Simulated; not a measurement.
# V_Si-N_C (−1) in a 54-atom cell of SiC (F-43m), part 2 of 2

Aim: the structure, spin and electronic states of V_Si-N_C in SiC (F-43m) with charge −1. The model is a cell of 54 host atoms with 1 site emptied and N put on another atom's site.

Plane-wave PAW DFT, r2SCAN; relaxation and single points of a defect supercell at fixed charge in a uniform background.

So far: The starting structure; Relaxing the atoms, r2SCAN.

### Step 3. Levels and charges at this geometry

Level of this step: plane-wave PAW DFT, r2SCAN; single point of a charged defect supercell on the structure relaxed with r2SCAN; PAW set soft_1.

This run also reports how far each state near the gap is spread.

Input file qm1.point/input.yaml:

```yaml
crystal:
  checkpoint: "../qm1.relax.run"
  host: checkpoint
total_charge: -1
basis:
  ecutwfc: 500
  xc_grid: 2
hamiltonian:
  xc: r2scan
  pseudopotentials: { kind: paw, paw: { folder: soft_1 } }
kpoints:
  mp_grid: { grid: [2, 2, 2], shift: [0.5, 0.5, 0.5] }
scf:
  occupations: { method: fixed }
  max_iter: 60
output:
  forces: true
  eigenvalues: true
  charged_corrections:
    epsilon: 7.06
    static_epsilon: 10.43
    defect_position: [0.375, 0.541667, 0.708333]
  eigenstates: { localisation: true }
  populations: true
  band_densities: [{ bands: [v1, v1] }, { bands: [c1, c1] }]
  write_density: true
  write_potential: true
  volumetric_format: npy
checkpoint:
  read: "../qm1.relax.run"
  write: "../qm1.point.run"
  compress: false
  write_wavefunctions: false
  write_every: 100000
```

Started as:

```sh
$ dft run input.yaml --threads 4 --pin off --max-ram 7536MiB --backend cpu --events-out ev --progress --plain --runs-dir out
```

Numbers of over 12 decimals in the logs are rounded to 6 here.

The log of the run:

```text
[...]
crystal.checkpoint: the structure is that of <dir>, a `relax` run, at its step 6: its result, under r2scan at a charge of -1 e; 53 atoms read, 0 with a starting moment; crystal.structure_sha256 for this input is
[...]
Crystal: 53 atoms, lattice volume = 558.142 Å³
Basis set: ecut = 500 eV, 14163 PW (Γ), exchange–correlation on 144×144×144 points (8 copies of the dense FFT grid, shifted against one another)
Bands: 160, of which v1, the nominal top of the filled ones, is band 107 counted from 1 (106 counted from 0)
Symmetry: 1 space group operations
[...]
k-points: 4 of 8 (time reversal used)
[...]
Stability of the state it starts from, as read at its close in the unpolarized treatment: not read negative (Ritz values of 1 − χ₀K, real part plus size of imaginary part, from 1.1 to 1.5, by its mixing steps under no symmetry)
[...]
SCF iter   1: F=—  HF=-23545.185288 eV  |F-HF|=—  |Δ(HF+E_count)|=         —  Δρ=8.71e-7  dr2=5.53e-9  dr2_τ=3.78e-10  ethr=8.17e-12  ⟨swp⟩=3.0  Hψ=1493  notcnv=0
[...]
SCF iter   2: F=-23545.185288 eV  HF=-23545.185288 eV  |F-HF|=8.39e-9  |Δ(HF+E_count)|=   1.02e-9  Δρ=9.71e-7  dr2=1.12e-8  dr2_τ=5.12e-10  ethr=2.58e-12  ⟨swp⟩=8.0  Hψ=3112  notcnv=0
SCF 1 converged in 2 iterations: F = -23545.185288 eV  dr2 = 1.12e-8
[...]
SCF converged after 2 iterations
Free energy (F): -23545.185288 eV
[...]
Internal energy: -23545.185288 eV  (E = F + TS)
E sigma→0 (E₀):  -23545.185288 eV
Fermi energy:    10.037541 eV
[...]
--- Forces (eV/Å), atoms counted from 1 ---
  atom   1  Si     0.00173339     0.00052892     0.00068440
  atom   2  C     -0.00037865    -0.00048775    -0.00049518
  [... 10 atoms left out ...]
  atom  13  Si    -0.00127987    -0.00166534     0.00029776
  [... 4 atoms left out ...]
  atom  18  C     -0.00361711     0.00285751    -0.00235461
  [... 6 atoms left out ...]
  atom  25  Si    -0.00079500     0.00126986     0.00091355
  [... 3 atoms left out ...]
  atom  29  Si    -0.00005785     0.00171446    -0.00184071
  atom  30  N      0.00252660    -0.00294244    -0.00088531
  atom  31  Si     0.00045329     0.00054525     0.00046944
  [... 2 atoms left out ...]
  atom  34  C      0.00122816     0.00521541    -0.00024288
  atom  35  C     -0.00507960    -0.00285940    -0.00047887
  [... 10 atoms left out ...]
  atom  46  Si     0.00047182     0.00215585    -0.00109305
  [... 5 atoms left out ...]
  atom  52  Si     0.00149487     0.00027351    -0.00254908
  [... 1 atom left out ...]
  max |Σ_I F_I| component: 3.57e-3 eV/Å
--- Charged-cell corrections in eV (Makov–Payne, q = -1.000 e, ε = 7.060 of the electrons, 10.430 with the ions) ---
[...]
E_corr1          = +0.357746  (monopole, q²α_M/2εL)
  F Makov-Payne    = n/a  (the rows are of the electrons' constant alone; dft place-levels tells what screens the charge)
[...]
--- Band table (eV) ---
[...]
[... further k-points left out ...]
--- Löwdin populations: 53 sites ---
  site symbol       q [e]
     0     Si      2.9582
     1      C      4.9776
  [... 10 atoms left out ...]
    12     Si      2.9611
  [... 4 atoms left out ...]
    17      C      4.8630
  [... 6 atoms left out ...]
    24     Si      2.8642
  [... 3 atoms left out ...]
    28     Si      2.8635
    29      N      5.9087
    30     Si      2.9556
  [... 2 atoms left out ...]
    33      C      4.8631
    34      C      4.9044
  [... 10 atoms left out ...]
    45     Si      2.8641
  [... 5 atoms left out ...]
    51     Si      2.9557
  [... 1 atom left out ...]
  spilling = 0.010763 (of n_electrons = 214.000000)
--- Band densities, each state counted as filled ---
  window                                       electrons  max residual (eV)  cut levels
  bands: [v1, v1]                               2.000000             1.3e-9           0
  bands: [c1, c1]                               2.000000             5.6e-5           0
```

Elapsed: 18 s, on 4 threads of Arm Neoverse V2, shared host; peak memory 2.3 GiB.

From eigenstates.tsv, first k-point; energies on the run's zero. The participation number counts the atoms that a state is spread over, of 53; bands count from 0.

| spin | band | energy (eV) | occupation | participation | largest share on | share |
| --- | --- | --- | --- | --- | --- | --- |
| both | 101 | 8.240 | 2.00 | 33.4 | C35 | 0.06 |
| both | 102 | 8.247 | 2.00 | 35.7 | C35 | 0.06 |
| both | 103 | 8.633 | 2.00 | 33.8 | C14 | 0.05 |
| both | 104 | 8.684 | 2.00 | 34.3 | C37 | 0.05 |
| both | 105 | 9.210 | 2.00 | 11.6 | N30 | 0.21 |
| both | 106 | 9.966 | 2.00 | 5.2 | C35 | 0.40 |
| both | 107 | 10.238 | 0.00 | 4.9 | C18 | 0.31 |
| both | 108 | 11.890 | 0.00 | 47.0 | Si9 | 0.03 |
| both | 109 | 11.936 | 0.00 | 47.2 | Si9 | 0.03 |
| both | 110 | 11.944 | 0.00 | 47.7 | Si27 | 0.03 |
| both | 111 | 12.685 | 0.00 | 46.0 | Si48 | 0.04 |

Under r2SCAN at the first k-point of a 2×2×2 shifted mesh, the highest filled state is spread over 5 of 53 atoms, and the lowest empty one, 0.27 eV above it, is spread over 5 of 53 atoms.

Löwdin populations of the atoms near the centre, and their excess over far atoms of the same element, which can also hold differences between inequivalent host sites (the log counts sites from 0):

| atom | distance from the centre (Å) | electrons | excess |
| --- | --- | --- | --- |
| N30 | 1.16 | 5.909 | - |
| Si25 | 2.33 | 2.864 | -0.099 |
| Si46 | 2.34 | 2.864 | -0.099 |
| Si29 | 2.34 | 2.863 | -0.100 |
| C35 | 2.51 | 4.904 | -0.071 |
| C18 | 2.52 | 4.863 | -0.113 |
| C34 | 2.52 | 4.863 | -0.113 |
| Si13 | 3.18 | 2.961 | -0.002 |

Smooth density of the highest filled band in the bc plane at fractional x = 0.375, through the centre, with atoms of Si and C and N within 0.45 Å of it.

Ten steps, logarithmic in the rise over the least value, from '_' (0.00 Å⁻³) to '@' (0.28 Å⁻³), each cell a mean:
```
______..::::::..__________________..::::::::....____
______________________________......--==--::..______
______________......________..::------++++==::______
::........____..--::..::......--==++++==****==::____
----::----::....------==--::..::==**%%##******==::__
--++==------::..::::--**++--....==**%%@@%%++++++--__
::==++------::......::++++--..__::==##@@@@##------..
..--==--..::::..____..::----..__..::==**####++::....
__..::::..__..________........__....::==++++==--..__
____________________________....::------------::..__
____________________________..::--++++++==::::..____
__....______________________..::==**####**==::..____
__......______________..______..--++%%@@%%**==::____
__......______________..::..____::--**##%%**--::..__
__......______________..::....____..::==++==::..____
____....__________________..______..--==****++--..__
__________________________________..::==++**++==--..
..::..__________________________..::::----====--::__
::--::..________________________::--==--::::::::..__
--====::________________________..--==++==::..____..
--++==::..______________________::--==++++--..____..
..::--::::..________....::..____::--++++==::..______
____::====--::________..::....__..--++**++::________
____..--------..__________________..--====--::______
```
Columns run along b (9.2 Å), rows up along c (9.2 Å). Atoms in or near the plane, at fractional coordinates: Si at (0.00, 0.00), C at (0.08, 0.08), Si at (0.00, 0.33), C at (0.08, 0.42), Si at (0.00, 0.67), C at (0.08, 0.75), Si at (0.33, 0.99), C at (0.42, 0.08), Si at (0.33, 0.33), C at (0.42, 0.42), Si at (0.33, 0.67), N at (0.39, 0.76), Si at (0.67, 0.99), C at (0.75, 0.08) and more.

Smooth density of the lowest empty band in the bc plane at fractional x = 0.375, through the centre, with atoms of Si and C and N within 0.45 Å of it.

Values in Å⁻³, 13 rows by 16 columns, each cell a mean:
```
0.00 0.00 0.00 0.00 0.00 0.00 0.00 0.00 0.00 0.00 0.00 0.01 0.01 0.00 0.00 0.00
0.00 0.00 0.00 0.00 0.00 0.00 0.00 0.00 0.00 0.01 0.01 0.01 0.03 0.02 0.00 0.00
0.01 0.01 0.01 0.00 0.00 0.00 0.01 0.00 0.00 0.01 0.03 0.09 0.07 0.03 0.01 0.00
0.01 0.02 0.00 0.00 0.00 0.00 0.00 0.00 0.00 0.00 0.01 0.08 0.17 0.03 0.01 0.00
0.00 0.01 0.00 0.00 0.00 0.00 0.00 0.00 0.00 0.00 0.00 0.01 0.03 0.03 0.01 0.00
0.00 0.00 0.00 0.00 0.00 0.00 0.00 0.00 0.00 0.01 0.02 0.03 0.02 0.01 0.00 0.00
0.00 0.00 0.00 0.00 0.00 0.00 0.00 0.00 0.00 0.01 0.04 0.15 0.16 0.04 0.01 0.00
0.00 0.00 0.00 0.00 0.00 0.00 0.00 0.00 0.00 0.00 0.01 0.06 0.14 0.04 0.01 0.00
0.00 0.00 0.00 0.00 0.00 0.00 0.00 0.00 0.00 0.00 0.00 0.01 0.04 0.04 0.01 0.00
0.00 0.00 0.00 0.00 0.00 0.00 0.00 0.00 0.00 0.00 0.01 0.01 0.01 0.02 0.02 0.00
0.01 0.02 0.00 0.00 0.00 0.00 0.00 0.00 0.00 0.00 0.01 0.03 0.02 0.00 0.00 0.00
0.01 0.02 0.00 0.00 0.00 0.00 0.00 0.00 0.00 0.00 0.01 0.02 0.03 0.01 0.00 0.00
0.00 0.00 0.01 0.00 0.00 0.00 0.00 0.00 0.00 0.00 0.00 0.02 0.03 0.01 0.00 0.00
```
Columns run along b (9.2 Å), rows up along c (9.2 Å). Atoms in or near the plane, at fractional coordinates: Si at (0.00, 0.00), C at (0.08, 0.08), Si at (0.00, 0.33), C at (0.08, 0.42), Si at (0.00, 0.67), C at (0.08, 0.75), Si at (0.33, 0.99), C at (0.42, 0.08), Si at (0.33, 0.33), C at (0.42, 0.42), Si at (0.33, 0.67), N at (0.39, 0.76), Si at (0.67, 0.99), C at (0.75, 0.08) and more.

Electrostatic potential energy in the bc plane at fractional x = 0.375, through the centre, with atoms of Si and C and N within 0.45 Å of it. With pseudopotentials it is smooth inside the atoms' cores, unlike the true potential.

Ten even steps from '0' (-32 eV) to '9' (16 eV), each cell a mean:
```
21588851322788731214888622
12588874112689873113789862
55788988645789987656789987
76688998755789999865689998
72148888731489999961168888
73005765641169999972026766
46314631245469999997446422
24667731224789999999887412
22688852212689999999998622
12589985212689999999999863
55789998756789999999999987
76688998875689999988999998
72148888861158888864588888
73005766761016766751047766
45314632255225622353026522
24667731225777621225556412
22688851212788741214788622
12588885212689874214789863
65788988655789988656889987
76688998876789998866789998
72148888861268888741278888
73005776761016766740037766
46314642355125632464136422
14777731225767611236777412
```
Columns run along b (9.2 Å; values clipped at the 3rd and 97th percentile), rows up along c (9.2 Å). Atoms in or near the plane, at fractional coordinates: Si at (0.00, 0.00), C at (0.08, 0.08), Si at (0.00, 0.33), C at (0.08, 0.42), Si at (0.00, 0.67), C at (0.08, 0.75), Si at (0.33, 0.99), C at (0.42, 0.08), Si at (0.33, 0.33), C at (0.42, 0.42), Si at (0.33, 0.67), N at (0.39, 0.76), Si at (0.67, 0.99), C at (0.75, 0.08) and more.

### Step 4. Results

```
charge                                                                 : −1
total moment                                                           : none, the run has no spin polarisation
energy over the lowest state of this charge, uncorrected               : 0.36 eV
energy gained in the first finished relaxation of this state as set up : 2.51 eV, from the randomly displaced start
largest displacement from the ideal sites                              : 0.22 Å
atoms nearest to the centre                                            : N 1.16, Si 2.33, Si 2.34, Si 2.34, C 2.51, C 2.52, C 2.52 Å
correction by place-levels, image charge and alignment (r2SCAN)        : 0.69 eV
highest filled state at the first k-point                              : spread over 5 of 53 atoms
lowest empty state at the first k-point                                : 0.27 eV above it, spread over 5 of 53 atoms
```

At charge −1 the cell relaxes by 2.51 eV from its start (a figure that depends in part on that start) in its first finished relaxation; after the last one (r2SCAN) atoms stand up to 0.22 Å from the ideal sites; at the first k-point the highest filled state is spread over 5 of 53 atoms and the lowest empty one lies 0.27 eV above it. place-levels (r2SCAN) holds charge −1 at 2 μB (lowest) and 0 μB (0.38 eV over the lowest), and puts (0/−1) at 1.25 eV and (−1/−2) at 1.83 eV (with band filling) (no change of the lowest state) above the valence top, with a gap of 1.71 eV. Another run of this charge, with another spin or start, lies 0.36 eV lower under r2SCAN at a 2×2×2 shifted mesh, so this is not the ground state. The energy fell by 2.507 eV from the randomly displaced start; against the sites as typed, N30 ends farthest off, by 0.22 Å, once the mean shift is taken out. Keep in mind: r2SCAN makes the gap too small and tends to spread out bound carriers.

[Logs are printed without paths, hosts, clocks, repeated set-up lines and the standing remarks that a program may print on its own settings, such as how far it seeks lower states.]

[Hosts, paths, dates, database ids (printed as entryN), source tags and the programs' standing remarks are cut or masked in the printed files.]

[A defect's name tells the site on which it was built; relaxed atoms can leave that site.]

[For some hosts the program warned that the k-mesh of the response run may be too coarse for force constants and the static dielectric constant; such warnings are not shown here.]
